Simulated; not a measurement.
# Eu: parallel and opposed starts

Does Eu prefer parallel or opposed moments?

Main program and level: unnamed code; LDA with U = 6 eV on Eu f; plane-wave spin-polarised DFT, collinear, default PAW files, self-consistent single point.

The database entry behind the starting cell differs from later determinations by our own check (about 0.5 % long), so it need not match the best structure at ambient conditions.

## Step 1: The starting structure

It takes space group Im-3m (No. 229, cubic). The conventional cell has a = 4.606 Å, b = 4.606 Å, c = 4.606 Å, α = 90.00°, β = 90.00°, γ = 90.00°. Nearest to Eu lie 8 Eu at 3.99 Å.

## Step 2: Run 1 (ferro +)

A self-consistent run from these starting moments shows which magnetic state they lead to.

All moments start parallel, the simplest order.

input.yaml reads:

```yaml
crystal:
  lattice:
    - [-2.303, 2.303, 2.303]
    - [2.303, -2.303, 2.303]
    - [2.303, 2.303, -2.303]
  atoms:
    - { symbol: Eu, position: [0.0, 0.0, 0.0], spin: 7.0 }
magnetization:
  spin_polarized: true
kpoints:
  mp_grid: { grid: [12, 12, 12] }
hamiltonian:
  xc: lda
  hubbard: { sites: [{ species: Eu, l: f, u_eff: 6.0 }] }
scf:
  occupations: { method: fermi_dirac, width: 0.1 }
  lower_state_search: "off"
checkpoint:
  write: ground.run
  compress: false
  write_wavefunctions: false
  write_every: 100000
output:
  write_density: true
  write_potential: true
  elf: true
  volumetric_format: npy
```

Command:

```
dft run input.yaml --threads 2 --pin off --max-ram 5120MiB --backend cpu --events-out ev --progress --plain --runs-dir out
```

Numbers of over 12 decimals in the logs are rounded to 6 here.

Output:

```text
Eu: projections on atomic orbitals take those of the free atom [Kr 4d10] 4f7 5s2 5p6 5d0 6s2, of charge +0.00 (hamiltonian.pseudopotentials.projection_atoms); the dataset's partial waves leave at most 1.0e-3 of an orbital's norm unspanned inside its sphere
Engine: dft, aarch64-unknown-linux-gnu
Pseudopotentials: kind: paw
Pseudopotential: Eu, paw, valence charge 17, recommended cutoff 420 eV (normal), Eu.paw
Functional definition: SPW92
  exchange = slater_x
  correlation = pw_c
Crystal: 1 atoms, lattice volume = 48.859 Å³
Basis set: ecut = 420 eV, 959 PW (Γ)
Bands: 16, of which v1, the nominal top of the filled ones, is band 9 counted from 1 (8 counted from 0)
Symmetry: 48 space group operations
Space group: Im-3m (ITA 229), of the structure as read, at distance tolerance 3.7e-5 Å
Magnetic group: BNS 229.140 (UNI 1642), of the structure as read, at distance tolerance 3.7e-5 Å
k-points: 72 of 1728
Non-local potential: Eu, projectors of the file, l = 0: 3, l = 1: 2, l = 2: 2, l = 3: 3
PAW form: soft (Blöchl's): semilocal exchange-correlation on the pseudo side does not see the compensation charge
PAW frozen core: Eu, regenerated for the run's functional, and the local potential with it (the file was generated under x = pbe(κ = 0.804, μ = 0.219515), c = pbe(β = 0.066725))
PAW one-centre angular grid: Eu, 590 points (default); XC on 64 Gauss nodes
Initial density: superposition of atomic densities (chi_scale 0.1, normalization cell)
Starting moments: Σ|m| = 7 μB on 1 of 1 site
Initial wavefunctions: pseudopotential atomic-orbital guess
Functional: x = slater, c = lda
SCF iter   1: F=—  HF=-8563.919045 eV  |F-HF|=—  |Δ(HF+E_count)|=         —  Δρ=2.98e-1 (↑2.98e-1 ↓2.20e-1)  dr2=2.76e0  dr2_m=2.99e1  M=7.916 μB ∫|m|=7.916 μB  β_m=1.00  ethr=3.10e-3  ⟨swp⟩=5.0  Hψ=9825  notcnv=0
preconditioner: auto → Kerker (q_TF=auto, 2.288 Å⁻¹)  [metal: Δε(μ)=0.023 eV  Ē_g=7.228 eV  σ=0.100 eV  W_gap=0.06  n_scr=12 (ndim 8)  ℏωp=15.9 eV  f_vac=0.000  D(μ)=2.12/eV (n_scr^D=18)]
spin=Collinear: Kerker preconditioning applied to the charge; magnetization (m = ρ↑ − ρ↓) channel mixes plain (no charge-response kernel on spin).
SCF iter   2: F=—  HF=-8556.890338 eV  |F-HF|=—  |Δ(HF+E_count)|=    7.03e0  Δρ=5.32e-2 (↑5.32e-2 ↓1.79e-2)  dr2=6.36e-1  dr2_m=5.38e-1  M=7.676 μB ∫|m|=7.676 μB  β_m=1.00  ethr=3.10e-3  ⟨swp⟩=3.5  Hψ=6801  notcnv=0  defer=217
SCF iter   3: F=—  HF=-8559.993134 eV  |F-HF|=—  |Δ(HF+E_count)|=    3.10e0  Δρ=1.16e-2 (↑1.16e-2 ↓3.98e-3)  dr2=1.07e-1  dr2_m=1.01e-2  M=7.525 μB ∫|m|=7.525 μB  β_m=1.00  ethr=3.10e-3  ⟨swp⟩=3.6  Hψ=6835  notcnv=0  defer=230
SCF iter   4: F=—  HF=-8562.427645 eV  |F-HF|=—  |Δ(HF+E_count)|=    2.43e0  Δρ=9.81e-3 (↑9.81e-3 ↓2.28e-3)  dr2=2.10e-2  dr2_m=1.33e-2  M=7.443 μB ∫|m|=7.443 μB  β_m=0.30  ethr=6.29e-4  ⟨swp⟩=3.8  Hψ=6378  notcnv=0  defer=246
SCF iter   5: F=—  HF=-8564.196015 eV  |F-HF|=—  |Δ(HF+E_count)|=    1.77e0  Δρ=4.55e-3 (↑3.23e-3 ↓4.55e-3)  dr2=2.03e-3  dr2_m=5.98e-3  M=7.423 μB ∫|m|=7.423 μB  β_m=0.30  ethr=1.23e-4  ⟨swp⟩=2.9  Hψ=4664  notcnv=0  defer=240
SCF iter   6: F=—  HF=-8564.807867 eV  |F-HF|=—  |Δ(HF+E_count)|=   6.12e-1  Δρ=6.28e-3 (↑6.28e-3 ↓4.05e-3)  dr2=2.72e-3  dr2_m=1.14e-2  M=7.403 μB ∫|m|=7.403 μB  β_m=0.30  ethr=1.19e-5  ⟨swp⟩=3.6  Hψ=5392  notcnv=0  defer=240
SCF iter   7: F=—  HF=-8565.079100 eV  |F-HF|=—  |Δ(HF+E_count)|=   2.71e-1  Δρ=3.86e-3 (↑3.59e-3 ↓3.86e-3)  dr2=5.54e-5  dr2_m=6.20e-3  M=7.394 μB ∫|m|=7.394 μB  β_m=0.30  ethr=1.19e-5  ⟨swp⟩=2.2  Hψ=4245  notcnv=0  defer=237
SCF iter   8: F=—  HF=-8565.200209 eV  |F-HF|=—  |Δ(HF+E_count)|=   1.21e-1  Δρ=3.23e-3 (↑3.01e-3 ↓3.23e-3)  dr2=4.16e-5  dr2_m=4.34e-3  M=7.386 μB ∫|m|=7.386 μB  β_m=0.30  ethr=3.26e-7  ⟨swp⟩=3.1  Hψ=4776  notcnv=0  defer=238
SCF iter   9: F=—  HF=-8565.259133 eV  |F-HF|=—  |Δ(HF+E_count)|=   5.89e-2  Δρ=2.55e-3 (↑2.49e-3 ↓2.55e-3)  dr2=4.92e-6  dr2_m=2.84e-3  M=7.380 μB ∫|m|=7.380 μB  β_m=0.30  ethr=2.45e-7  ⟨swp⟩=3.0  Hψ=4465  notcnv=0  defer=240
Mixer restart at iter 9: flushing history
spin-set hold released at iteration 9 (site moments contracting): the magnetisation degrees of freedom join the quasi-Newton model from the next iteration; the mixer history was flushed
SCF iter  10: F=—  HF=-8565.288570 eV  |F-HF|=—  |Δ(HF+E_count)|=   2.94e-2  Δρ=2.08e-3 (↑1.87e-3 ↓2.08e-3)  dr2=3.44e-5  dr2_m=1.74e-3  M=7.375 μB ∫|m|=7.375 μB  β_m=0.65  ethr=2.90e-8  ⟨swp⟩=3.1  Hψ=4790  notcnv=0  defer=240
SCF iter  11: F=—  HF=-8565.318771 eV  |F-HF|=—  |Δ(HF+E_count)|=   3.02e-2  Δρ=8.44e-4 (↑8.44e-4 ↓3.23e-4)  dr2=1.01e-4  dr2_m=1.50e-4  M=7.360 μB ∫|m|=7.360 μB  β_m=0.62  ethr=2.90e-8  ⟨swp⟩=3.6  Hψ=5860  notcnv=0  defer=240
SCF iter  12: F=—  HF=-8565.318713 eV  |F-HF|=—  |Δ(HF+E_count)|=   5.80e-5  Δρ=2.39e-4 (↑1.89e-4 ↓2.39e-4)  dr2=2.71e-6  dr2_m=2.02e-5  M=7.359 μB ∫|m|=7.359 μB  β_m=0.71  ethr=2.90e-8  ⟨swp⟩=2.5  Hψ=4564  notcnv=0  defer=240
SCF iter  13: F=—  HF=-8565.318737 eV  |F-HF|=—  |Δ(HF+E_count)|=   2.37e-5  Δρ=9.05e-5 (↑9.05e-5 ↓6.30e-5)  dr2=3.67e-7  dr2_m=2.60e-6  M=7.357 μB ∫|m|=7.357 μB  β_m=0.85  ethr=1.59e-8  ⟨swp⟩=2.0  Hψ=3341  notcnv=0  defer=240
iter 14 met the thresholds in force, and the SCF goes on: an eigenvalue changes by 0.56 meV, over its tolerance of 0.50 meV (output.eigenvalues, Limitations)
SCF iter  14: F=-8565.318741 eV  HF=-8565.318741 eV  |F-HF|=3.12e-7  |Δ(HF+E_count)|=   3.52e-6  Δρ=1.49e-5 (↑1.49e-5 ↓1.45e-5)  dr2=6.57e-9  dr2_m=9.51e-8  M=7.355 μB ∫|m|=7.355 μB  β_m=0.93  ethr=5.88e-10  ⟨swp⟩=8.0  Hψ=11720  notcnv=0
SCF iter  15: F=-8565.318741 eV  HF=-8565.318741 eV  |F-HF|=7.42e-9  |Δ(HF+E_count)|=   5.57e-7  Δρ=2.40e-6 (↑2.40e-6 ↓2.27e-6)  dr2=1.54e-10  dr2_m=2.39e-9  M=7.354 μB ∫|m|=7.354 μB  ethr=3.87e-11  ⟨swp⟩=2.0  Hψ=7607  notcnv=0
SCF 1 converged in 15 iterations: F = -8565.318741 eV  dr2 = 1.54e-10
  greatest PAW one-centre occupation: 1.001 electrons in one spin orbital (limit 2), on the Eu atom at site 0 (counted from 0), in its partial waves of l = 0
SCF converged after 15 iterations
an eigenvalue changed by more than its tolerance at an iteration that met the thresholds in force, so the SCF went on 1 time: the last check found none over its tolerance
Magnetization: 7.3543 μB (12.1771 up, 4.8229 down)
Absolute magnetization: 7.3543 μB (∫|ρ↑−ρ↓|, with the PAW one-centre terms)
Spin contamination: 0.0045 ħ² per cell (⟨S²⟩ above its minimum at these occupations)
Per-site moments (μB) at R_I (Å): [(7.144351, 1.645427)]
Free energy (F): -8565.318741 eV
Harris-Foulkes:  -8565.318741 eV  (|F-HF|=7.42e-9)
Internal energy: -8565.275178 eV  (E = F + TS)
E sigma→0 (E₀):  -8565.296960 eV
Entropy (-TS):   -0.043563 eV (-43.563 meV/atom)
Fermi energy:    7.359828 eV
--- Per-component energies (eV) ---
  E_band       = -90.365442
  E_kinetic    = 346.102960
  E_local      = -2312.038560  (includes V_loc(G=0)·N_el)
  E_nonlocal   = 490.358073
  E_hartree    = 919.546556
  E_xc         = -171.863277
  E_vxc        = -197.563748  (∫ρ·V_xc dr)
  E_hubbard    = 0.049816  (on-site DFT+U / exact-exchange correction)
  E_vhub       = -20.856582  (the Hubbard potential's part of the band-sum identity)
  E_paw        = -6194.551190  (= ΣΔE_a)
  E_vpaw       = -235.460434  (= ΣTr[D̂ρ^β])
  E_aug_tail   = -0.000000  (compensation charges beyond the density's cutoff)
  E_ewald      = -1644.014444
  E_core_change = 1.134888  (= ΣΔE_core)
  E_smearing   = -0.043563  (= −TS)
  E_closure    = -0.000000  (closes the sum)
  Σ components = -8565.318741   (vs F -8565.318741, Δ=0.00e0)
--- Band table (eV; the first three rows and the last of 144) ---
  k-point 0 ↑: bands = [... 5 lower, 4.4326, 4.4326, 4.4326, 4.5813, 4.5813, 4.5813, 4.6290, 9.1122, ... 3 higher]
  k-point 1 ↑: bands = [... 5 lower, 4.4359, 4.4384, 4.4405, 4.5750, 4.5780, 4.5792, 4.6203, 9.0126, ... 3 higher]
  k-point 2 ↑: bands = [... 5 lower, 4.4430, 4.4546, 4.4622, 4.5587, 4.5671, 4.5705, 4.6051, 8.7606, ... 3 higher]
  k-point 71 ↓: bands = [... 5 lower, 7.2993, 12.2498, 12.2498, 12.2498, 13.3517, 13.3517, 13.3517, 14.7504, ... 3 higher]
Occupation matrices written to <dir>
```

Wall time 5.6 s (2 threads of Arm Neoverse V2, shared host); peak memory 0.38 GiB.

In the SCF lines HF is the Harris–Foulkes energy and dr2 the Hartree energy of the density residual, in eV; the loop may stop once dr2 is under the threshold and the program's other checks hold. Hψ counts applications of the Hamiltonian.

Site moment by atom:

```tsv
atom	site moment (μB)
Eu1	7.14
```

The run ends ferromagnetic, with moments up to 7.14 μB.

Spin density in the ac plane of the conventional cell at fractional y = 0.000, with atoms of Eu within 0.2 Å of it.

Ten even steps from '0' (0 e/Å³) to '9' (15 e/Å³), each cell a mean:
```
72000000000015
10000000000001
00000000000000
00000000000000
00000000000000
00000000000000
00000000000000
00000000000000
00000000000000
00000000000000
00000000000000
00000000000000
31000000000002
93000000000017
```
Columns run along a (4.6 Å), rows up along c (4.6 Å), edges of the conventional cell, whose origin can differ from the input's. Atoms in or near the plane, at fractional coordinates: Eu at (0.00, 0.00).

Valence density in the ac plane of the conventional cell at fractional y = 0.000, with atoms of Eu within 0.2 Å of it. It is the smooth field of the valence electrons, not physical close to the nuclei.

Ten steps, logarithmic in the rise over the least value, from '0' (0 e/Å³) to '9' (14 e/Å³), each cell a mean:
```
98530000001479
76420000001357
44210000000134
21000000000011
00000000000000
00000000000000
00000000000000
00000000000000
00000000000000
10000000000000
32100000000123
65310000000245
87520000001468
98631000002479
```
Columns run along a (4.6 Å), rows up along c (4.6 Å), edges of the conventional cell, whose origin can differ from the input's. Atoms in or near the plane, at fractional coordinates: Eu at (0.00, 0.00).

ELF in the ac plane of the conventional cell at fractional y = 0.000, with atoms of Eu within 0.2 Å of it. It is the smooth field of the valence electrons, not physical close to the nuclei.

Ten even steps from '_' (0.10) to '@' (0.76), each cell a mean:
```
::%%@@++____--==::__::%%@@++
@@@@##::__..====::____++@@@@
%%##--____::==++--____..++%%
::..____..--++++==::______::
______..--==++++++==::______
::::--====++====++++==--::::
====++++++++======++++++====
----====++++======++++====--
____..::====++++++==--::..__
________::==++++==--..______
++==..____::==++==..____::++
@@@@**..__..==++--____--##@@
##@@@@==____--==::__..##@@%%
__##@@++____--==::__::%%@@::
```
Columns run along a (4.6 Å), rows up along c (4.6 Å), edges of the conventional cell, whose origin can differ from the input's. Atoms in or near the plane, at fractional coordinates: Eu at (0.00, 0.00).

## Step 3: Start 2: antiferro q=(1/2,1/2,1/2) +−

Wavevectors q are in fractions of the reciprocal vectors of the first cell as typed.

Now an order with opposed moments, at the same cutoff and smearing.

The cell is doubled to 2 atoms to hold this order.

input.yaml, the sections that differ from step 2:

```yaml
crystal:
  lattice:
    - [-4.606, 4.606, 4.606]
    - [0.0, 0.0, 4.606]
    - [0.0, 4.606, 0.0]
  atoms:
    - { symbol: Eu, position: [0.0, 0.0, 0.0], spin: 7.0 }
    - { symbol: Eu, position: [0.5, 0.0, 0.0], spin: -7.0 }
kpoints:
  mp_grid: { grid: [6, 12, 12] }
# magnetization, hamiltonian, scf, checkpoint: as in step 2
# output: removed
```

Output:

```text
[...]
band count auto-derived: 30, from the close of a first SCF at 29 (N_el = 34.0; filled up to band 17; 29 by the electrons, moments and atoms)
[...]
Crystal: 2 atoms, lattice volume = 97.717 Å³
Basis set: ecut = 420 eV, 1935 PW (Γ)
Bands: 29, of which v1, the nominal top of the filled ones, is band 17 counted from 1 (16 counted from 0)
Symmetry: 48 space group operations
[...]
k-points: 44 of 864
[...]
Starting moments: Σ|m| = 14 μB on 2 of 2 sites
Starting magnetic order: antiferromagnet; a translation exchanges its spin sublattices: spin-degenerate at every k-point
[...]
SCF iter   1: F=—  HF=-17127.819166 eV  |F-HF|=—  |Δ(HF+E_count)|=         —  Δρ=2.62e-1 (↑2.62e-1 ↓2.62e-1)  dr2=5.44e0  dr2_m=6.01e1  M=0.000 μB ∫|m|=14.551 μB  β_m=1.00  ethr=3.10e-3  ⟨swp⟩=4.9  Hψ=4576  notcnv=0
[...]
SCF iter  12: F=-17130.592577 eV  HF=-17130.592577 eV  |F-HF|=7.57e-9  |Δ(HF+E_count)|=   3.24e-8  Δρ=2.35e-6 (↑2.35e-6 ↓2.35e-6)  dr2=3.64e-8  dr2_m=2.28e-10  M=0.000 μB ∫|m|=14.163 μB  ethr=2.94e-10  ⟨swp⟩=16.4  Hψ=6851  notcnv=0
SCF 1, on 29 bands, converged in 12 iterations: F = -17130.592577 eV; the run's SCF on all bands comes behind
[...]
The result of the SCF on 29 bands, without forces or a stress, told ahead of the SCF on all bands, whose result is the run's:
SCF converged after 12 iterations
Magnetization: 0.0000 μB (17.0000 up, 17.0000 down)
Absolute magnetization: 14.1634 μB (∫|ρ↑−ρ↓|, with the PAW one-centre terms)
[...]
Per-site moments (μB) at R_I (Å): [(7.030103, 1.645427), (-7.030103, 1.645427)]
Free energy (F): -17130.592577 eV
[...]
Internal energy: -17130.527395 eV  (E = F + TS)
E sigma→0 (E₀):  -17130.559986 eV
Entropy (-TS):   -0.065182 eV (-32.591 meV/atom)
Fermi energy:    7.329823 eV
[...]
--- Band table (eV; the first three rows and the last of 88) ---
  k-point 0 ↑: bands = [... 13 lower, 4.5568, 4.5568, 4.5568, 6.9281, 6.9281, 9.5048, 9.5048, 9.5048, ... 8 higher]
  k-point 1 ↑: bands = [... 13 lower, 4.5541, 4.5560, 4.5590, 6.9971, 7.0056, 9.3983, 9.4396, 9.6296, ... 8 higher]
  k-point 2 ↑: bands = [... 13 lower, 4.5521, 4.5547, 4.5645, 7.1595, 7.1952, 9.1327, 9.1508, 9.8659, ... 8 higher]
  k-point 43 ↓: bands = [... 13 lower, 4.5779, 4.5779, 7.7377, 7.7377, 7.7377, 7.8959, 7.8959, 7.8959, ... 8 higher]
Bands: 30, of which v1, the nominal top of the filled ones, is band 17 counted from 1 (16 counted from 0)
[...]
Starting moments: Σ|m| = 14 μB on 2 of 2 sites; this step starts from the density that it was given
iter 1 solved again at ethr=1.04e-8 eV; its pass at ethr=3.10e-3 eV (dr2=3.53e-6 eV) is discarded
[...]
SCF iter   2: F=-17130.592577 eV  HF=-17130.592577 eV  |F-HF|=2.79e-9  |Δ(HF+E_count)|=   2.18e-9  Δρ=2.03e-6 (↑2.03e-6 ↓2.03e-6)  dr2=2.48e-8  dr2_m=9.16e-11  M=0.000 μB ∫|m|=14.163 μB  ethr=1.05e-10  ⟨swp⟩=9.9  Hψ=4981  notcnv=0
SCF 2 converged in 2 iterations: F = -17130.592577 eV  dr2 = 2.48e-8
SCF converged after 14 iterations (12 of them on 29 bands)
Magnetization: 0.0000 μB (17.0000 up, 17.0000 down)
Absolute magnetization: 14.1634 μB (∫|ρ↑−ρ↓|, with the PAW one-centre terms)
[...]
Per-site moments (μB) at R_I (Å): [(7.030101, 1.645427), (-7.030101, 1.645427)]
Free energy (F): -17130.592577 eV
[...]
Internal energy: -17130.527395 eV  (E = F + TS)
E sigma→0 (E₀):  -17130.559986 eV
Entropy (-TS):   -0.065182 eV (-32.591 meV/atom)
Fermi energy:    7.329831 eV
[...]
--- Band table (eV; the first three rows and the last of 88) ---
  k-point 0 ↑: bands = [... 13 lower, 4.5568, 4.5568, 4.5568, 6.9281, 6.9281, 9.5048, 9.5048, 9.5048, ... 9 higher]
  k-point 1 ↑: bands = [... 13 lower, 4.5542, 4.5560, 4.5590, 6.9971, 7.0056, 9.3983, 9.4396, 9.6296, ... 9 higher]
  k-point 2 ↑: bands = [... 13 lower, 4.5522, 4.5547, 4.5646, 7.1595, 7.1952, 9.1327, 9.1508, 9.8659, ... 9 higher]
  k-point 43 ↓: bands = [... 13 lower, 4.5779, 4.5779, 7.7377, 7.7377, 7.7377, 7.8959, 7.8959, 7.8959, ... 9 higher]
Occupation matrices written to <dir>
```

It took 7.6 s on 2 threads; peak memory 0.5 GiB.

Site moment by atom:

```tsv
atom	site moment (μB)
Eu1	7.03
Eu2	-7.03
```

The run ends antiferromagnetic, with moments up to 7.03 μB, 22.5 meV an atom above the first run in free energy.

## Step 4: Run 3 (antiferro q=(0,0,1/2) +−)

A self-consistent run from these starting moments shows which magnetic state they lead to.

The cell is doubled to 2 atoms to hold this order.

This run holds the same structure in another cell (a 7.978 → 3.989 Å, b 4.606 → 3.989 Å, c 4.606 → 7.978 Å, α 90.0 → 109.5°, β 54.7 → 109.5°, γ 54.7 → 109.5°).

input.yaml, the sections that differ from step 3:

```yaml
crystal:
  lattice:
    - [-2.303, 2.303, 2.303]
    - [2.303, -2.303, 2.303]
    - [4.606, 4.606, -4.606]
  atoms:
    - { symbol: Eu, position: [0.0, 0.0, 0.0], spin: 7.0 }
    - { symbol: Eu, position: [0.0, 0.0, 0.5], spin: -7.0 }
kpoints:
  mp_grid: { grid: [12, 12, 6] }
# magnetization, hamiltonian, scf, checkpoint: as in step 3
```

Output:

```text
[...]
Crystal: 2 atoms, lattice volume = 97.717 Å³
Basis set: ecut = 420 eV, 1921 PW (Γ)
Bands: 29, of which v1, the nominal top of the filled ones, is band 17 counted from 1 (16 counted from 0)
Symmetry: 8 space group operations
[...]
k-points: 154 of 864
[...]
Starting moments: Σ|m| = 14 μB on 2 of 2 sites
[...]
k-point 0 ↑: bands = [... 13 lower, 4.5608, 4.5807, 4.6138, 6.1815, 8.1989, 8.2842, 9.5070, 9.5345, ... 9 higher]
  k-point 1 ↑: bands = [... 13 lower, 4.5596, 4.5812, 4.6137, 5.9859, 8.2469, 8.2489, 9.4938, 9.6078, ... 9 higher]
  k-point 2 ↑: bands = [... 13 lower, 4.5573, 4.5822, 4.6136, 5.4463, 8.3418, 8.3712, 9.2901, 9.4018, ... 9 higher]
  k-point 153 ↓: bands = [... 13 lower, 4.5940, 4.5968, 6.8614, 7.3787, 7.4202, 7.5691, 9.1734, 9.1745, ... 9 higher]
Occupation matrices written to <dir>
[key lines of the parts left out:]
SCF converged after 14 iterations (12 of them on 29 bands)
Magnetization: 0.0000 μB (17.0000 up, 17.0000 down)
Free energy (F): -17130.618616 eV
Fermi energy:    7.329854 eV
```

Wall time 25 s (2 threads); peak memory 0.91 GiB; 50 s of CPU time.

Site moment by atom:

```tsv
atom	site moment (μB)
Eu1	7.09
Eu2	-7.09
```

The run ends antiferromagnetic, with moments up to 7.09 μB, 9.43 meV an atom above the first run in free energy.

## Step 5: Energies of the orders

Lowest of the starts tried; no proof of the ground state. Ranking, by row:

```tsv
typed order	final state	order kept	energy over the lowest (meV an atom)	energy (meV a magnetic atom)	largest moment (μB)	net moment (μB a cell)	atoms
ferro +	ferromagnetic	yes	0	0	7.144	7.354	1
antiferro q=(0,0,1/2) +-	antiferromagnetic	yes	9.433	9.433	7.086	0	2
antiferro q=(1/2,1/2,1/2) +-	antiferromagnetic	yes	22.45	22.45	7.03	0	2
```

## Step 6: Check by the couplings

Couplings from a run on the lowest state (constrained moments), the nearest shells, then any above a tenth of the largest J:

```tsv
pair	distance (Å)	mean J (meV)	range within the shell (meV)
Eu–Eu	3.99	2.83	0
Eu–Eu	4.61	1.19	0
Eu–Eu	6.51	-0.563	0
Eu–Eu	7.64	-0.218	0
Eu–Eu	7.98	-0.470	0
Eu–Eu	9.21	2.1e-4	0
Eu–Eu	10.04	-0.143	0
Eu–Eu	10.30	-0.0457	0
```

With E = −Σ J e·e over ordered pairs, summed pair by pair out to 11.28 Å, the orders cost (meV a magnetic atom):

```tsv
typed order	self-consistent	from the couplings
ferro +	0.0	0.0
antiferro q=(0,0,1/2) +-	9.4	12.4
antiferro q=(1/2,1/2,1/2) +-	22.5	27.9
```

## Step 7: Summary of results

```yaml
lowest_state_found: ferromagnetic (typed ferro +)
largest_site_moment_in_that_state: 7.14 μB
net_moment_a_cell_in_that_state: 7.35 μB
next_state: antiferromagnetic, 9.43 meV a magnetic atom higher
```

Of the runs that finished, the ferromagnetic state from the start «ferro +» lies lowest, with moments up to 7.14 μB, 9.4 meV a magnetic atom below the next, an antiferromagnetic state. The moments on Eu change by no more than 2 % between the orders, so they keep their size. A coupling run on the lowest state with moments reads a negative rotation (-12 meV a cell at q = (0.14, 0.14, -0.14) of its cell, a point of a coarse mesh), so another order, collinear or not, may lie lower; for orders in the ranking the self-consistent energies outweigh this reading. The couplings rank the orders as the self-consistent runs do; the largest miss is 5.45 meV, on an order at 22.5 meV. These are free energies at a smearing of 0.1 eV; extrapolated to zero width the step to the next state is 4.52 meV a magnetic atom.

Caveats: Only free energies at a smearing of 0.1 eV are compared; with states at the Fermi level the differences shift at zero width. Only 3 distinct end states were reached, which is no proof of the ground state: further patterns and wavevectors are not in the ranking. The cell is a database entry; whether it is the phase that this substance takes at low temperature was not checked, so the results belong to this structure alone. The program's own search for lower states was off in the run that this rests on. The 4f shell is half filled, so it carries no orbital moment to first order.

[Logs and program files are shortened in this print: banners, set-up blocks, solver, clock and traceback lines can be left out without a mark of their own.]

[Logs are printed without paths, hosts, clocks, repeated set-up lines and the standing remarks that a program may print on its own settings, such as how far it seeks lower states.]

[Hosts, paths, dates, database ids (printed as entryN), source tags and the programs' standing remarks are cut or masked in the printed files.]

[Where a cell is said to come from a database of computed structures, the database is the Materials Project.]
